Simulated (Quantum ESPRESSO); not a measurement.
**PbSe (Clausthalite): modes at Γ and the response to a field**

Aim: the zone-centre modes of PbSe (Clausthalite).

Main program and level: Quantum ESPRESSO 7.5; DFT PBE, scalar-relativistic, plane waves, PseudoDojo norm-conserving pseudopotentials.

Report form: the programs' logs are mostly left out.

## 1. Set-up

It takes space group Fm-3m (No. 225, cubic). The conventional cell has a = 6.121 Å, b = 6.121 Å, c = 6.121 Å, α = 90.00°, β = 90.00°, γ = 90.00°. Nearest to Pb lie 6 Se at 3.06 Å. Se has 6 Pb at 3.06 Å nearest. Farther neighbours and most contacts between anions are not listed.

Coordinates:

```cif
data_structure
_symmetry_space_group_name_H-M 'P 1'
_symmetry_Int_Tables_number 1
_cell_length_a 4.3284
_cell_length_b 4.3284
_cell_length_c 4.3284
_cell_angle_alpha 60.000
_cell_angle_beta 60.000
_cell_angle_gamma 60.000
_cell_volume 57.34
loop_
_atom_site_label
_atom_site_type_symbol
_atom_site_fract_x
_atom_site_fract_y
_atom_site_fract_z
_atom_site_occupancy
Pb1 Pb 0.00000 0.00000 0.00000 1
Se2 Se 0.50000 0.50000 0.50000 1
```

## 2. A probe with smearing

A cheap run with smearing and empty bands tells whether the crystal has a gap, which decides between fixed occupations and smearing later on.

Input file probe.in:

```
&CONTROL
  calculation = 'scf'
  prefix      = 'x'
  outdir      = './tmp'
  pseudo_dir  = './pseudo'
  tprnfor     = .true.
  tstress     = .true.
  verbosity   = 'high'
/
&SYSTEM
  ibrav       = 0
  nat         = 2
  ntyp        = 2
  ecutwfc     = 95.0
  occupations = 'smearing'
  smearing    = 'gaussian'
  degauss     = 0.01
/
&ELECTRONS
  conv_thr         = 1.0d-07
  mixing_beta      = 0.7
  electron_maxstep = 100
/
ATOMIC_SPECIES
 Pb    207.2000  Pb.upf
 Se     78.9710  Se.upf
CELL_PARAMETERS angstrom
    -3.060650000    0.000000000    3.060650000
     0.000000000    3.060650000    3.060650000
    -3.060650000    3.060650000    0.000000000
ATOMIC_POSITIONS crystal
 Pb     0.000000000   0.000000000   0.000000000
 Se     0.500000000   0.500000000   0.500000000
K_POINTS automatic
 6 6 6 0 0 0
```

On the command line:

```bash
> OMP_NUM_THREADS=1 mpirun -n 8 pw.x -nk 8 -in probe.in > probe.out
```

Wall time 6.4 s (8 MPI ranks of Arm Neoverse V1, shared host).

Numbers from this step:

```yaml
volume_per_atom: 28.67 Å³
pressure: 2.334 GPa
gap_on_the_k_mesh: 0.2975 eV
```

A gap of 0.30 eV on this mesh is too small to trust, so smearing is kept; the start stands at 2.3 GPa.

## 3. Relaxing the cell and atoms

The relaxation runs at a cutoff a fifth above that of the response, since stress converges more slowly with the basis than frequencies do. Forces and stress are brought to rest with tight thresholds.

Input file relax.in:

```
&CONTROL
  calculation   = 'vc-relax'
  prefix        = 'x'
  outdir        = './tmp'
  pseudo_dir    = './pseudo'
  tprnfor       = .true.
  tstress       = .true.
  forc_conv_thr = 2.0d-05
  etot_conv_thr = 1.0d-07
  nstep         = 40
/
&SYSTEM
  ibrav       = 0
  nat         = 2
  ntyp        = 2
  ecutwfc     = 114
  occupations = 'smearing'
  smearing    = 'gaussian'
  degauss     = 0.002
/
&ELECTRONS
  conv_thr         = 1.0d-11
  mixing_beta      = 0.7
  electron_maxstep = 100
/
&IONS
/
&CELL
  press_conv_thr = 0.2
/
ATOMIC_SPECIES
 Pb    207.2000  Pb.upf
 Se     78.9710  Se.upf
CELL_PARAMETERS angstrom
    -3.060650000    0.000000000    3.060650000
     0.000000000    3.060650000    3.060650000
    -3.060650000    3.060650000    0.000000000
ATOMIC_POSITIONS crystal
 Pb     0.000000000   0.000000000   0.000000000
 Se     0.500000000   0.500000000   0.500000000
K_POINTS automatic
 10 10 10 0 0 0
```

On the command line:

```bash
> OMP_NUM_THREADS=1 mpirun -n 8 pw.x -nk 8 -in relax.in > relax.out
```

Elapsed: 2.1 min, on 8 MPI ranks; 16 min of CPU time.

Relaxation path:

```csv
step,energy less that of the first step (eV),largest force (eV/Å),pressure (GPa),volume (Å³)
1,0.0000,0.0000,2.43,57.34
2,-0.0093,0.0000,1.74,58.05
3,-0.0160,0.0000,1.02,58.85
4,-0.0199,0.0000,0.06,60.01
5,-0.0199,0.0000,0.00,60.08
6,-0.0199,0.0000,0.00,60.08
7,-0.0200,0.0000,0.00,60.08
```

| conventional cell, symmetrised | before | after | change |
| --- | --- | --- | --- |
| a (Å) | 6.121 | 6.217 | +1.6 % |
| b (Å) | 6.121 | 6.217 | +1.6 % |
| c (Å) | 6.121 | 6.217 | +1.6 % |
| volume (Å³/atom) | 28.67 | 30.04 | +4.8 % |

The relaxed structure:

```
CELL_PARAMETERS angstrom
-3.10867 0.00000 3.10867
0.00000 3.10867 3.10867
-3.10867 3.10867 0.00000
ATOMIC_POSITIONS crystal
Pb 0.00000 0.00000 0.00000
Se 0.50000 0.50000 0.50000
```

The last row of the table of steps is pw.x's closing run on a basis chosen anew for the final cell, so its energy can jump.

This step gave:

| Item | Value |
| --- | --- |
| volume per atom | 30.04 Å³ |
| pressure | 0.002 GPa |
| gap on the k-mesh | 0.4405 eV |

The volume changes by +4.8 % from the cell with which this run began.

## 4. Ground state

Perturbation theory inherits every error of the wavefunctions, so the threshold is set near the limit of the arithmetic. Smearing stays on, as the first look found no gap above 0.3 eV.

Input file scf.in:

```
&CONTROL
  calculation = 'scf'
  prefix      = 'x'
  outdir      = './tmp'
  pseudo_dir  = './pseudo'
  tprnfor     = .true.
  tstress     = .true.
/
&SYSTEM
  ibrav       = 0
  nat         = 2
  ntyp        = 2
  ecutwfc     = 95.0
  occupations = 'smearing'
  smearing    = 'gaussian'
  degauss     = 0.002
/
&ELECTRONS
  conv_thr         = 1.0d-12
  mixing_beta      = 0.7
  electron_maxstep = 100
/
ATOMIC_SPECIES
 Pb    207.2000  Pb.upf
 Se     78.9710  Se.upf
CELL_PARAMETERS angstrom
    -3.108669906    0.000000000    3.108669906
     0.000000000    3.108669906    3.108669906
    -3.108669906    3.108669906    0.000000000
ATOMIC_POSITIONS crystal
 Pb     0.000000000   0.000000000   0.000000000
 Se     0.500000000   0.500000000   0.500000000
K_POINTS automatic
 12 12 12 0 0 0
```

On the command line:

```bash
> OMP_NUM_THREADS=1 mpirun -n 8 pw.x -nk 8 -in scf.in > scf.out
```

Run time: 34 s. Hardware: 8 MPI ranks; 4.5 min of CPU time.

Read from the output:

| Quantity | Value |
| --- | --- |
| pressure | 0.005 GPa |

The cell stands at 0.005 GPa, close enough for phonons.

## 5. Ground state

The smeared run left no partial occupations, so the cell has a gap; with fixed occupations the field response becomes possible.

Changes to scf.in since step 4:

```diff
@@ -13,5 +13,4 @@
   ecutwfc     = 95.0
-  occupations = 'smearing'
-  smearing    = 'gaussian'
-  degauss     = 0.002
+  occupations = 'fixed'
+  nbnd        = 17
 /
```

The job ended after 33 s (8 MPI ranks).

## 6. Zone-centre response

At q = 0 one unit cell holds all displacements; symmetry groups them into irreducible representations that are solved one by one. The response to a field gives ε∞ and the Born charges, which polar modes need.

Input file ph.in:

```
phonons
&INPUTPH
  prefix = 'x'
  outdir = './tmp'
  fildyn = 'g.dyn'
  tr2_ph = 1.0d-18
  epsil  = .true.
/
0.000000000000 0.000000000000 0.000000000000
```

On the command line:

```bash
> OMP_NUM_THREADS=1 mpirun -n 8 ph.x -nk 8 -in ph.in > ph.out
```

Run time: 14 min. Hardware: 8 MPI ranks.

Numbers from this step:

- miss of the charge sum rule: 0.004010 e
- largest acoustic frequency at the zone centre before the sum rule: -2.44 cm⁻¹
- highest optical zone-centre mode (no LO-TO term): 34.27 cm⁻¹
- lowest optical zone-centre mode: 34.27 cm⁻¹
- mean high-frequency dielectric constant: 20.39
- largest Born charge in size (third of the trace): 4.731 e

Born charge (rows field, columns displacement), before the sum rule (e), principal values of the symmetric part by kind of site:

```csv
atom,atoms with these values,low,middle,high,mean
Pb1,1,4.73,4.73,4.73,4.73
Se2,1,-4.73,-4.73,-4.73,-4.73
```

In full for Se2:

```
-4.73  0.00  0.00
 0.00 -4.73  0.00
 0.00  0.00 -4.73
```

High-frequency dielectric tensor:

```
20.39  0.00  0.00
 0.00 20.39  0.00
 0.00  0.00 20.39
```

The acoustic modes at Γ come out as far as 2.4 cm⁻¹ from zero, where they should vanish, a small numerical error; the Born charges miss their sum rule by 0.0040 e, which is good.

## 7. Modes with the sum rule

A rigid shift of the crystal must cost nothing, but grids and finite bases break this; the acoustic sum rule is imposed before the matrix is diagonalised again. With Born charges the intensities follow, and the static dielectric tensor.

Input file dynmat.in:

```
&INPUT
  fildyn = 'g.dyn'
  asr    = 'simple'
  fileig = 'dynmat.eig'
  lperm  = .true.
/
```

On the command line:

```bash
> dynmat.x -in dynmat.in > dynmat.out
```

Run time: 0.47 s. Hardware: 1 thread.

This step gave:

```yaml
highest_optical_zone_centre_mode_no_lo_to_term: 34.45 cm⁻¹
lowest_optical_zone_centre_mode: 34.45 cm⁻¹
mean_static_dielectric_constant: 290.3
```

Unit eigenvectors of the mass-weighted matrix after the sum rule; no LO-TO term. Modes at Γ, with each element's share of the kinetic energy:

```csv
mode,frequency (cm⁻¹),symmetry,Pb %,Se %
1,0.0,acoustic,72,28
2,0.0,acoustic,72,28
3,0.0,acoustic,72,28
4,34.4,T1u,28,72
5,34.4,T1u,28,72
6,34.4,T1u,28,72
```

Displacements in mode 6 (34.4 cm⁻¹), the largest set to 1:
```
Pb1  0.00  0.00 -0.38
Se2  0.00  0.00  1.00
```

Degenerate modes summed, no LO-TO term. Lines of the infrared spectrum (strongest = 100):

```csv
position (cm⁻¹),lines merged,label,"IR intensity, relative"
34,3,T1u,100
```

Static dielectric tensor (ions relaxed, fixed cell):

```
290.3   0.0   0.0
  0.0 290.3   0.0
  0.0   0.0 290.3
```

The rule moves no optical mode by more than 0.2 cm⁻¹.

## 8. A frozen mode

The atoms are moved along one mode, by 0.015 Å at most in any Cartesian component, and the restoring forces give its frequency without the response code: a check of the response kernel of this functional.

Input file frozen.in:

```
&CONTROL
  calculation = 'scf'
  prefix      = 'x'
  outdir      = './tmp'
  pseudo_dir  = './pseudo'
  tprnfor     = .true.
/
&SYSTEM
  ibrav       = 0
  nat         = 2
  ntyp        = 2
  ecutwfc     = 95.0
  occupations = 'fixed'
  nbnd        = 17
/
&ELECTRONS
  conv_thr         = 1.0d-11
  mixing_beta      = 0.7
  electron_maxstep = 100
/
ATOMIC_SPECIES
 Pb    207.2000  Pb.upf
 Se     78.9710  Se.upf
CELL_PARAMETERS angstrom
    -3.108669906    0.000000000    3.108669906
     0.000000000    3.108669906    3.108669906
    -3.108669906    3.108669906    0.000000000
ATOMIC_POSITIONS crystal
 Pb    -0.000919506  -0.000919506   0.000919506
 Se     0.502412607   0.502412607   0.497587393
K_POINTS automatic
 12 12 12 0 0 0
```

On the command line:

```bash
> OMP_NUM_THREADS=1 mpirun -n 8 pw.x -nk 8 -in frozen.in > frozen.out
```

Elapsed: 64 s, on 8 MPI ranks; 8.5 min of CPU time.

Read from the output:

```yaml
gap_on_the_k_mesh: 0.4445 eV
frequency_from_the_forces: 35.2 cm⁻¹
frequency_from_linear_response: 34.4 cm⁻¹
```

The forces give 35.2 cm⁻¹ against 34.4 cm⁻¹ from linear response after the sum rule.

## 9. Modes along a direction of q (1 0 0)

A longitudinal polar mode sets up a macroscopic field that stiffens it; the term hangs on the direction from which q goes to zero.

Input file dynmat.in:

```
&INPUT
  fildyn = 'g.dyn'
  asr    = 'simple'
  fileig = 'dynmat.eig'
  q(1)   = 1.0
  q(2)   = 0.0
  q(3)   = 0.0
/
```

On the command line:

```bash
> dynmat.x -in dynmat.in > dynmat.out
```

Run time: 0.45 s. Hardware: 1 thread.

This step gave:

* highest mode moved by the LO-TO term: 130.0 cm⁻¹

Zone-centre frequencies as printed; negative means imaginary. Modes:

| mode | frequency (cm⁻¹) |
| --- | --- |
| 1 | 0 |
| 2 | 0 |
| 3 | 0 |
| 4 | 34.45 |
| 5 | 34.45 |
| 6 | 130 |

The field moves one mode, from 34 to 130 cm⁻¹; the others stay.

## 10. Ground state, volume × 0.94

Changes to scf.in since step 5:

```diff
@@ -25,5 +25,5 @@
 CELL_PARAMETERS angstrom
-    -3.108669906    0.000000000    3.108669906
-     0.000000000    3.108669906    3.108669906
-    -3.108669906    3.108669906    0.000000000
+    -3.045209856    0.000000000    3.045209856
+     0.000000000    3.045209856    3.045209856
+    -3.045209856    3.045209856    0.000000000
 ATOMIC_POSITIONS crystal
```

On the command line:

```bash
> OMP_NUM_THREADS=1 mpirun -n 8 pw.x -nk 8 -in scf.in > scf.out
```

Elapsed: 34 s, on 8 MPI ranks.

Numbers from this step:

```
volume per atom   : 28.24 Å³
pressure          : 3.330 GPa
gap on the k-mesh : 0.2444 eV
```

## 11. Zone-centre response, volume × 0.94

Bonds stiffen under compression, so frequencies follow the volume; the atoms are not relaxed anew.

It starts from a fresh copy of the ground state of step 10.

Changes to ph.in since step 6:

```diff
@@ -4,3 +4,3 @@
   outdir = './tmp'
-  fildyn = 'g.dyn'
+  fildyn = 's.dyn'
   tr2_ph = 1.0d-18
```

On the command line:

```bash
> OMP_NUM_THREADS=1 mpirun -n 8 ph.x -nk 8 -in ph.in > ph.out
```

The job ended after 77 s (8 MPI ranks).

The run was cut off at its time limit.

## 12. Self-consistent run for the response, volume × 0.97

Changes to scf.in since step 10:

```diff
@@ -25,5 +25,5 @@
 CELL_PARAMETERS angstrom
-    -3.045209856    0.000000000    3.045209856
-     0.000000000    3.045209856    3.045209856
-    -3.045209856    3.045209856    0.000000000
+    -3.077267053    0.000000000    3.077267053
+     0.000000000    3.077267053    3.077267053
+    -3.077267053    3.077267053    0.000000000
 ATOMIC_POSITIONS crystal
```

On the command line:

```bash
> OMP_NUM_THREADS=1 mpirun -n 8 pw.x -nk 8 -in scf.in > scf.out
```

Wall time 33 s (8 MPI ranks).

Read from the output:

* volume per atom: 29.14 Å³
* pressure: 1.532 GPa
* gap on the k-mesh: 0.3484 eV

## 13. Linear response at Γ, volume × 0.97

It starts from a fresh copy of the ground state of step 12.

ph.in is that of step 11.

On the command line:

```bash
> OMP_NUM_THREADS=1 mpirun -n 8 ph.x -nk 8 -in ph.in > ph.out
```

Run time: 74 s. Hardware: 8 MPI ranks.

The run was cut off at its time limit.

## 14. Ground state, volume × 1.03

Changes to scf.in since step 12:

```diff
@@ -25,5 +25,5 @@
 CELL_PARAMETERS angstrom
-    -3.077267053    0.000000000    3.077267053
-     0.000000000    3.077267053    3.077267053
-    -3.077267053    3.077267053    0.000000000
+    -3.139450818    0.000000000    3.139450818
+     0.000000000    3.139450818    3.139450818
+    -3.139450818    3.139450818    0.000000000
 ATOMIC_POSITIONS crystal
```

On the command line:

```bash
> OMP_NUM_THREADS=1 mpirun -n 8 pw.x -nk 8 -in scf.in > scf.out
```

Run time: 35 s. Hardware: 8 MPI ranks; 4.7 min of CPU time.

Read from the output:

```
volume per atom   : 30.94 Å³
pressure          : -1.291 GPa
gap on the k-mesh : 0.5215 eV
```

## 15. Zone-centre response, volume × 1.03

It starts from a fresh copy of the ground state of step 14.

ph.in is that of step 13.

On the command line:

```bash
> OMP_NUM_THREADS=1 mpirun -n 8 ph.x -nk 8 -in ph.in > ph.out
```

Wall time 67 s (8 MPI ranks).

The run was cut off at its time limit.

## 16. Ground state, volume × 1.06

Changes to scf.in since step 14:

```diff
@@ -25,5 +25,5 @@
 CELL_PARAMETERS angstrom
-    -3.139450818    0.000000000    3.139450818
-     0.000000000    3.139450818    3.139450818
-    -3.139450818    3.139450818    0.000000000
+    -3.169639697    0.000000000    3.169639697
+     0.000000000    3.169639697    3.169639697
+    -3.169639697    3.169639697    0.000000000
 ATOMIC_POSITIONS crystal
```

On the command line:

```bash
> OMP_NUM_THREADS=1 mpirun -n 8 pw.x -nk 8 -in scf.in > scf.out
```

The job ended after 25 s (8 MPI ranks).

The estimated accuracy by cycle runs 1e+00, 1e+00, 5e-03, ..., 3e-06, 3e-07, 3e-07 eV.

The run was cut off at its time limit.

## 17. Outcome

```yaml
space_group_after_relaxation: Fm-3m
volume_per_atom: 30.0 Å³
gap_on_the_k_mesh: 0.441 eV
highest_optical_zone_centre_mode_no_lo_to_term: 34.5 cm⁻¹
highest_mode_moved_by_the_lo_to_term_probably_not_converged_in_the_k_mesh: 130.0 cm⁻¹
mean_high_frequency_dielectric_constant_probably_not_converged_in_the_k_mesh: 20.4
largest_born_charge_in_size_third_of_the_trace_probably_not_converged_in_the_k_mesh: 4.73 e
mean_static_dielectric_constant_probably_not_converged_in_the_k_mesh: 290.3
imaginary_optical_modes_at_the_zone_centre_no_q_mesh_in_this_session: none
```

At the PBE level the optical modes of PbSe (Clausthalite) at the zone centre (no LO-TO term) lie at 34 cm⁻¹. Along the directions run, the highest mode that the macroscopic field moves lies at 130 cm⁻¹. Lattice motion raises the mean dielectric constant from 20.39 to 290.3. ε∞, the Born charges and what follows from them are probably not converged in the k mesh. The Lyddane-Sachs-Teller relation holds: (ωLO/ωTO)² is 14.24 and ε₀/ε∞ is 14.24. These are harmonic frequencies at zero temperature: anharmonic shifts and linewidths and thermal expansion are left out. Spin-orbit coupling is left out, which can matter for the heavy elements here.

[Host names and launcher messages were left out of these logs when they were recorded.]

[Logs are printed without paths, hosts, clocks, repeated set-up lines and the standing remarks that a program may print on its own settings, such as how far it seeks lower states.]

[Hosts, paths, dates, database ids (printed as entryN), source tags and the programs' standing remarks are cut or masked in the printed files.]
